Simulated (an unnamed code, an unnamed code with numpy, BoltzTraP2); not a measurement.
## Cu2O (Cuprite): |S| of holes against n = N_ionised, fitted and tested on a withheld row

The database entry behind the starting cell differs from later determinations by our own check (0.1 to 0.3 % short, probably kX units), so it need not match the best structure at ambient conditions.

System: Cu2O (Cuprite), 4 Cu and 2 O in the cell, space group Pn-3m. Cell as run: a = 4.260, b = 4.260, c = 4.260 Å, angles 90.0, 90.0, 90.0°, 6 atoms. From the study “Cu2O (Cuprite): polar coupling, polarons and model mobilities”.

Method: DFT PBEsol, scalar-relativistic, plane waves, PAW (unnamed code). Settings shared by all rows: cutoff 420 eV. The relaxation-time mobilities include in-scattering, computed again from the inputs after a first pass without it. The continuum model cannot tell whether a carrier traps itself on a few atoms, as holes do in many halides and oxides. Two models stand side by side: the polaron model dresses the carrier and counts polar modes alone, while the relaxation-time model keeps the bare mass and adds acoustic and impurity scattering, so their mobilities need not agree. Hellwarth's formula also reads low where kT is well under the phonon energy, by about 3kT/2ħω. These are closed-form models on parabolic, isotropic bands, good for trends.

Parabolic valleys; elastic rates added, polar scattering with in-scattering (Rode's ladder).

The table, with one value held back:

```
n = N_ionised (cm⁻³)  |S| of holes (μV/K)
            1.000e15                    ?
            1.000e16                 1012
            1.000e17                  823
            1.000e18                  646
            1.000e19                  474
            1.000e20                  272
```

**Question.** What |S| of holes should the row at n = N_ionised = 1.000e15 cm⁻³ hold? Fit a suitable law to the other rows.

**Law.** For a non-degenerate semiconductor the Seebeck coefficient moves by (k/e) ln 10 = 198 μV/K for each decade of carriers, a straight line in log10 n. Only rows with |S| over 200 μV/K (a picked bound, near the onset of degeneracy) and past any maximum of |S| are used. In symbols, S = c0 + c1 log10 n, with |S| of holes in μV/K.

**Fit.** Least squares on 5 rows: the means are 18 for log10 n and 645.4 for the value; the sums about the means are Sxx = 10 and Sxy = -1829. So c1 = Sxy/Sxx = -182.9 and c0 = 645.4 − c1 × 18 = 3937.6.

```
n = N_ionised (cm⁻³)  log10 n  computed     fit  computed − fit
            1.000e16       16      1012  1011.2             0.8
            1.000e17       17       823   828.3            -5.3
            1.000e18       18       646   645.4             0.6
            1.000e19       19       474   462.5            11.5
            1.000e20       20       272   279.6            -7.6
```

The slope is -183 μV/K a decade, 92 % of the non-degenerate 198.

**Prediction.** At n = N_ionised = 1.000e15 cm⁻³, log10 n = 15, so the law predicts 1194.1 μV/K. The computed value is 1208 μV/K, 13.9 above the prediction (1.2 % of it). The row lies beyond the fitted rows, so this is an extrapolation. The miss is 2.1 times the rms residual of the fit, 6.6.

Wall times in the study that this comes from, which may hold more runs than are used here (PBEsol, Cu2O, 6 atoms), all on 4 threads of Arm Neoverse V2, shared host:

| program | run | k-mesh | cutoff | dense mesh | runs | wall time |
| --- | --- | --- | --- | --- | --- | --- |
| unnamed code | SCF | 4×4×4 | 420 eV | – | 1 | 1.2 s |
| unnamed code | SCF | 8×8×8 | 420 eV | – | 1 | 2.3 s |
| unnamed code | SCF, dense-mesh levels and bands, from a saved state | 8×8×8 | 420 eV | 12×12×12 | 1 | 5.5 s |
| unnamed code | SCF and states at listed k-points, from a saved state | 8×8×8 | 420 eV | – | 1 | 7.3 s |
| BoltzTraP2 | BoltzTraP2 interpolation and integration | – | – | 12×12×12 | 1 | 5 s |
| unnamed code | SCF and states at listed k-points | 6×6×6 | 420 eV | – | 4 | 1.7 to 3.4 s each |
| unnamed code | SCF | 6×6×6 | 420 eV | – | 1 | 1.4 s |
| unnamed code | relaxation of atoms and states at listed k-points | 6×6×6 | 420 eV | – | 2 | 10 s each |
| unnamed code | DFPT phonons | 8×8×8 | 420 eV | – | 1 | 98 s |

[Launcher and loader lines and one remark on files are left out of these logs.]

[Logs are printed without paths, hosts, clocks, repeated set-up lines and the standing remarks that a program may print on its own settings, such as how far it seeks lower states.]

[Hosts, paths, dates, database ids (printed as entryN), source tags and the programs' standing remarks are cut or masked in the printed files.]
